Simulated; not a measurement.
# Na_i (void) (+1) in a 54-atom cell of BP (F-43m), part 2 of 2

One charge state (+1) of a interstitial in BP (F-43m), run in a cell of 54 host atoms with 1 Na put in.

Plane-wave PAW DFT, r2SCAN; relaxation and single points of a defect supercell at fixed charge in a uniform background.

So far: The structure; Relaxation, r2SCAN.

**3. Single point on the relaxed structure**

Level of this step: plane-wave PAW DFT, r2SCAN; single point of a charged defect supercell on the structure relaxed with r2SCAN; PAW set soft_1.

This run also reports how far each state near the gap is spread.

Contents of qp1.point/input.yaml:

```yaml
crystal:
  checkpoint: "../qp1.relax.run"
  host: checkpoint
total_charge: 1
basis:
  ecutwfc: 500
  xc_grid: 2
hamiltonian:
  xc: r2scan
  pseudopotentials: { kind: paw, paw: { folder: soft_1 } }
kpoints:
  mp_grid: { grid: [2, 2, 2], shift: [0.5, 0.5, 0.5] }
scf:
  occupations: { method: fixed }
  max_iter: 60
output:
  forces: true
  eigenvalues: true
  charged_corrections:
    epsilon: 9.31
    static_epsilon: 9.42
    defect_position: [0.75, 0.083333, 0.75]
  eigenstates: { localisation: true }
  populations: true
  band_densities: [{ bands: [v1, v1] }, { bands: [c1, c1] }]
  write_density: true
  write_potential: true
  volumetric_format: npy
checkpoint:
  read: "../qp1.relax.run"
  write: "../qp1.point.run"
  compress: false
  write_wavefunctions: false
  write_every: 100000
```

Started as:

```console
$ dft run input.yaml --threads 4 --pin off --max-ram 7536MiB --backend cpu --events-out ev --progress --plain --runs-dir out
```

Numbers of over 12 decimals in the logs are rounded to 6 here.

The program printed:

```text
[...]
Warning: the atoms were moved onto the symmetric positions of the space group found under crystal.symmetry.tolerance 1.0e-5 (fractional; [...]
Warning: checkpoint.read: the run can stay near the saved state's solution: 46 site(s) moved relative to the saved geometry (max |Δs| = 8.023e-6 fractional); [...]
crystal.checkpoint: the structure is that of <dir>, a `relax` run, at its step 6: its result, under r2scan at a charge of 1 e; 55 atoms read, 0 with a starting moment; crystal.structure_sha256 for this input is
[...]
Crystal: 55 atoms, lattice volume = 630.129 Å³
Basis set: ecut = 500 eV, 16049 PW (Γ), exchange–correlation on 144×144×144 points (8 copies of the dense FFT grid, shifted against one another)
Bands: 167, of which v1, the nominal top of the filled ones, is band 112 counted from 1 (111 counted from 0)
Symmetry: 2 space group operations
[...]
k-points: 3 of 8 (time reversal used)
[...]
SCF iter   1: F=—  HF=-26244.171647 eV  |F-HF|=—  |Δ(HF+E_count)|=         —  Δρ=1.43e-6  dr2=1.44e-8  dr2_τ=5.58e-8  ethr=1.15e-7  ⟨swp⟩=4.0  Hψ=3303  notcnv=0  defer=159
eigensolver tolerance schedule: the retry pair's looser diagonalisation over-reported the residual by 17866.70 of it (diagonalisation noise at 1.96 of the residual, at the tolerance the schedule requests for it); [...]
[...]
SCF iter   2: F=—  HF=-26244.171447 eV  |F-HF|=—  |Δ(HF+E_count)|=   1.99e-4  Δρ=9.30e-7  dr2=5.65e-9  dr2_τ=2.06e-10  ethr=6.43e-12  ⟨swp⟩=25.3  Hψ=5749  notcnv=0
SCF iter   3: F=-26244.171447 eV  HF=-26244.171447 eV  |F-HF|=2.26e-10  |Δ(HF+E_count)|=   1.80e-9  Δρ=3.13e-7  dr2=1.00e-9  dr2_τ=9.78e-11  ethr=2.52e-12  ⟨swp⟩=6.0  Hψ=2569  notcnv=0
SCF 1 converged in 3 iterations: F = -26244.171447 eV  dr2 = 1.00e-9
[...]
SCF converged after 3 iterations
Free energy (F): -26244.171447 eV
[...]
Internal energy: -26244.171447 eV  (E = F + TS)
E sigma→0 (E₀):  -26244.171447 eV
Fermi energy:    9.180880 eV
[...]
--- Forces (eV/Å), atoms counted from 1 ---
  atom   1  B      0.00095267     0.00017144     0.00081227
  atom   2  P      0.00062833     0.00144420     0.00038763
  [... 2 atoms left out ...]
  atom   5  B      0.00087103     0.00032403    -0.00148473
  [... 16 atoms left out ...]
  atom  22  P      0.00016231    -0.00207457    -0.00006402
  [... 1 atom left out ...]
  atom  24  P      0.00025624    -0.00070383    -0.00029480
  [... 12 atoms left out ...]
  atom  37  B      0.00040011     0.00040011     0.00266187
  [... 2 atoms left out ...]
  atom  40  P     -0.00037910    -0.00037910     0.00065810
  atom  41  B     -0.00027730    -0.00027730     0.00038670
  [... 5 atoms left out ...]
  atom  47  B      0.00032403     0.00087103    -0.00148473
  [... 4 atoms left out ...]
  atom  52  P     -0.00207457     0.00016231    -0.00006402
  [... 1 atom left out ...]
  atom  54  P     -0.00070383     0.00025624    -0.00029480
  atom  55  Na     0.00194098     0.00194098     0.00208780
  max |Σ_I F_I| component: 7.80e-4 eV/Å
--- Charged-cell corrections in eV (Makov–Payne, q = +1.000 e, ε = 9.310 of the electrons, 9.420 with the ions) ---
[...]
E_corr1          = +0.260537  (monopole, q²α_M/2εL)
  F Makov-Payne    = n/a  (the rows are of the electrons' constant alone; dft place-levels tells what screens the charge)
[...]
--- Band table (eV) ---
[...]
[... further k-points left out ...]
--- Löwdin populations: 55 sites ---
  site symbol       q [e]
     0      B      3.6331
     1      P      4.2770
  [... 2 atoms left out ...]
     4      B      3.6322
  [... 16 atoms left out ...]
    21      P      4.3644
  [... 1 atom left out ...]
    23      P      4.3640
  [... 12 atoms left out ...]
    36      B      3.6322
  [... 2 atoms left out ...]
    39      P      4.3639
    40      B      3.6320
  [... 5 atoms left out ...]
    46      B      3.6322
  [... 4 atoms left out ...]
    51      P      4.3644
  [... 1 atom left out ...]
    53      P      4.3640
    54     Na      8.2135
  spilling = 0.007898 (of n_electrons = 224.000000)
--- Band densities, each state counted as filled ---
  window                                       electrons  max residual (eV)  cut levels
  bands: [v1, v1]                               2.000000             2.3e-9           1
  bands: [c1, c1]                               2.000000             1.6e-4           1
```

Elapsed: 30 s, on 4 threads of Arm Neoverse V2, shared host; peak memory 2.2 GiB.

The column dr2 measures how far the density is from self-consistency, as an energy; F and HF (Harris–Foulkes) agree once it is small.

From eigenstates.tsv, first k-point; energies on the run's zero. The participation number counts the atoms that a state is spread over, of 55; bands count from 0.

```tsv
spin	band	energy (eV)	occupation	participation	largest share on	share
both	106	7.896	2.00	46.6	P4	0.03
both	107	8.227	2.00	53.6	B33	0.02
both	108	8.227	2.00	53.6	B19	0.02
both	109	8.410	2.00	53.8	B33	0.02
both	110	9.181	2.00	53.8	B15	0.02
both	111	9.181	2.00	53.8	B31	0.02
both	112	11.151	0.00	52.7	P24	0.03
both	113	11.151	0.00	52.7	P40	0.03
both	114	11.230	0.00	52.7	B41	0.03
both	115	11.486	0.00	48.5	B5	0.04
both	116	11.486	0.00	48.5	B37	0.04
```

Under r2SCAN at the first k-point of a 2×2×2 shifted mesh, the highest filled state is spread over 54 of 55 atoms, and the lowest empty one, 1.97 eV above it, is spread over 53 of 55 atoms.

Valence electrons by atom (Löwdin), nearest atoms first, with the excess over far atoms of the same element, which can also hold differences between inequivalent host sites (the log counts sites from 0):

```tsv
atom	distance from the centre (Å)	electrons	excess
Na55	0.01	8.213	-
B47	2.08	3.632	0.003
B5	2.08	3.632	0.003
B41	2.08	3.632	0.003
B37	2.09	3.632	0.003
P40	2.36	4.364	0.090
P22	2.37	4.364	0.090
P52	2.37	4.364	0.090
```

Smooth density of the highest filled band in the ac plane at fractional y = 0.083, through the centre, with atoms of Na within 0.45 Å of it.

Values in units of 1e-2 Å⁻³, 13 rows by 16 columns, each cell a mean:
```
0.8 0.2 0.0 0.1 0.9 1.1 0.3 0.1 0.1 0.5 1.0 0.4 0.1 0.0 0.3 1.3
0.3 0.2 0.1 0.0 0.1 0.3 0.2 0.1 0.0 0.1 0.2 0.2 0.1 0.0 0.0 0.2
0.0 0.0 0.0 0.1 0.1 0.0 0.0 0.0 0.1 0.1 0.0 0.0 0.0 0.0 0.1 0.0
0.1 0.0 0.0 0.2 0.4 0.1 0.0 0.0 0.1 0.4 0.2 0.0 0.0 0.1 0.3 0.3
0.6 0.1 0.0 0.3 1.2 1.0 0.2 0.0 0.1 0.7 0.9 0.3 0.1 0.0 0.4 1.0
0.5 0.2 0.0 0.0 0.3 0.7 0.3 0.1 0.0 0.2 0.5 0.4 0.1 0.1 0.1 0.4
0.0 0.0 0.0 0.1 0.0 0.0 0.1 0.0 0.0 0.0 0.0 0.1 0.0 0.0 0.0 0.0
0.0 0.0 0.0 0.2 0.3 0.1 0.0 0.0 0.1 0.3 0.1 0.0 0.0 0.1 0.2 0.2
0.4 0.0 0.0 0.3 1.1 0.7 0.1 0.0 0.2 0.9 1.0 0.2 0.0 0.1 0.6 1.2
0.7 0.2 0.1 0.1 0.6 1.0 0.4 0.1 0.0 0.4 1.0 0.5 0.1 0.0 0.2 0.8
0.1 0.1 0.1 0.0 0.0 0.1 0.1 0.1 0.0 0.0 0.1 0.1 0.1 0.1 0.0 0.1
0.0 0.0 0.0 0.1 0.1 0.0 0.0 0.0 0.1 0.1 0.0 0.0 0.0 0.0 0.2 0.1
0.2 0.0 0.0 0.3 0.7 0.3 0.0 0.0 0.2 0.6 0.5 0.1 0.0 0.1 0.5 0.7
```
Columns run along a (9.6 Å), rows up along c (9.6 Å). Atoms in or near the plane, at fractional coordinates: Na at (0.75, 0.75).

Smooth density of the lowest empty band in the ac plane at fractional y = 0.083, through the centre, with atoms of Na within 0.45 Å of it.

Values in units of 1e-3 Å⁻³, 13 rows by 16 columns, each cell a mean:
```
4.7 3.4 1.9 1.6 2.3 4.0 3.9 2.8 2.1 2.3 5.4 6.1 3.5 2.3 1.9 2.7
2.5 3.9 4.3 3.7 2.2 1.9 3.1 4.8 5.3 3.4 2.4 3.3 4.4 5.2 3.8 1.8
1.5 2.3 3.4 4.1 2.9 1.6 1.9 3.6 5.5 4.7 1.9 0.9 1.8 4.0 4.8 2.6
3.2 1.9 1.6 2.4 3.8 3.0 1.8 2.0 3.6 5.8 4.6 1.6 1.2 1.5 4.7 5.6
6.3 4.0 2.1 1.3 2.4 4.5 3.3 2.0 2.1 3.4 6.4 5.3 2.5 1.9 3.0 5.6
3.7 5.9 5.5 3.7 2.1 2.9 4.1 4.4 4.2 2.7 2.9 5.2 5.3 5.0 3.3 1.9
1.7 3.6 5.4 5.3 2.8 1.4 2.2 4.0 5.3 3.8 1.9 2.3 3.9 5.5 4.7 2.1
2.0 1.9 2.6 3.8 3.9 2.4 1.6 2.1 3.5 4.2 2.7 1.7 1.9 2.8 3.9 3.4
4.3 2.2 1.4 1.7 3.4 4.7 2.9 1.5 1.8 3.5 4.5 3.3 1.8 1.5 2.4 4.2
3.7 3.7 2.8 2.1 1.6 2.9 4.2 3.6 3.0 2.1 2.0 3.5 3.4 3.0 2.3 2.1
1.3 2.8 3.9 3.7 2.0 1.4 2.8 4.9 5.9 3.7 1.4 1.7 3.3 4.6 3.5 1.4
1.3 1.6 2.6 3.6 3.1 1.8 1.9 3.2 5.4 5.7 3.1 1.8 2.2 3.4 4.1 2.5
3.3 1.6 1.1 2.1 4.2 4.1 2.3 1.7 2.4 4.8 6.1 3.5 1.8 1.7 3.4 4.7
```
Columns run along a (9.6 Å), rows up along c (9.6 Å). Atoms in or near the plane, at fractional coordinates: Na at (0.75, 0.75).

Electrostatic potential energy in the ac plane at fractional y = 0.083, through the centre, with atoms of Na within 0.45 Å of it. With pseudopotentials it is smooth inside the atoms' cores, unlike the true potential.

Ten even steps from '0' (-5 eV) to '9' (13 eV), each cell a mean:
```
268999730279999741478999730
368988864468999875568999874
778888888778888886667888888
999988899999988876324788899
999998899999998875000268899
999999889999999886100027889
899998767899998776400005677
689998632689998644541015654
268999730268998631466666651
357899864368998863468878875
778888887778888887778888888
999988899999988899999988899
999998899999998899999999899
999999889999999889999999889
899998767899998767899998767
689998632689998632689998633
268999730268999730268999730
368998864368888864368998863
778888887778888887778888887
999988899999988899999988899
999998899999998899999998899
999999889999998889999999889
899998767899998667899998767
689998622689998632689998632
```
Columns run along a (9.6 Å; values clipped at the 3rd and 97th percentile), rows up along c (9.6 Å). Atoms in or near the plane, at fractional coordinates: Na at (0.75, 0.75).

From the caveats of place-levels on the r2SCAN run of this state at a 2×2×2 shifted mesh, each cut to its opening words:

- charge +1: it parts from the run at its places by a charge that spreads by about 3.1 Å along one vector (1.4 Å or more is wide), by its potential at epsilon 9.31, taken [...]

**4. Results**

```json
{
  "charge": "+1",
  "total moment": "none, the run has no spin polarisation",
  "energy gained in the first finished relaxation of this state as set up": "3.36 eV, from the start as set up",
  "largest displacement from the places given at the start": "0.12 Å",
  "neighbours of Na55": "B 2.08, B 2.08, B 2.08, B 2.08, P 2.37, P 2.37, P 2.37, P 2.37, P 2.37, P 2.37 Å",
  "highest filled state at the first k-point": "spread over 54 of 55 atoms",
  "lowest empty state at the first k-point": "1.97 eV above it, spread over 53 of 55 atoms"
}
```

At charge +1 the cell relaxes by 3.36 eV from its start (a figure that depends in part on that start) in its first finished relaxation; after the last one (r2SCAN) atoms stand up to 0.12 Å from the places given at the start; at the first k-point the highest filled state is spread over 54 of 55 atoms and the lowest empty one lies 1.97 eV above it. place-levels (r2SCAN) holds charge +1 at 0 μB, and puts (+1/0) at 1.39 eV above the valence top, with a gap of 1.41 eV. The energy fell by 3.355 eV from the randomly displaced start; against the sites as typed, B41 ends farthest off, by 0.12 Å, once the mean shift is taken out. Against a neutral run at the same places, place-levels reads the difference in charge as wide (3.08 Å where it is widest against the cell, wide from 1.36 Å); the carrier so read can be that of either run. Keep in mind: r2SCAN makes the gap too small and tends to spread out bound carriers.

[Logs are printed without paths, hosts, clocks, repeated set-up lines and the standing remarks that a program may print on its own settings, such as how far it seeks lower states.]

[Hosts, paths, dates, database ids (printed as entryN), source tags and the programs' standing remarks are cut or masked in the printed files.]

[A defect's name tells the site on which it was built; relaxed atoms can leave that site.]

[For some hosts the program warned that the k-mesh of the response run may be too coarse for force constants and the static dielectric constant; such warnings are not shown here.]
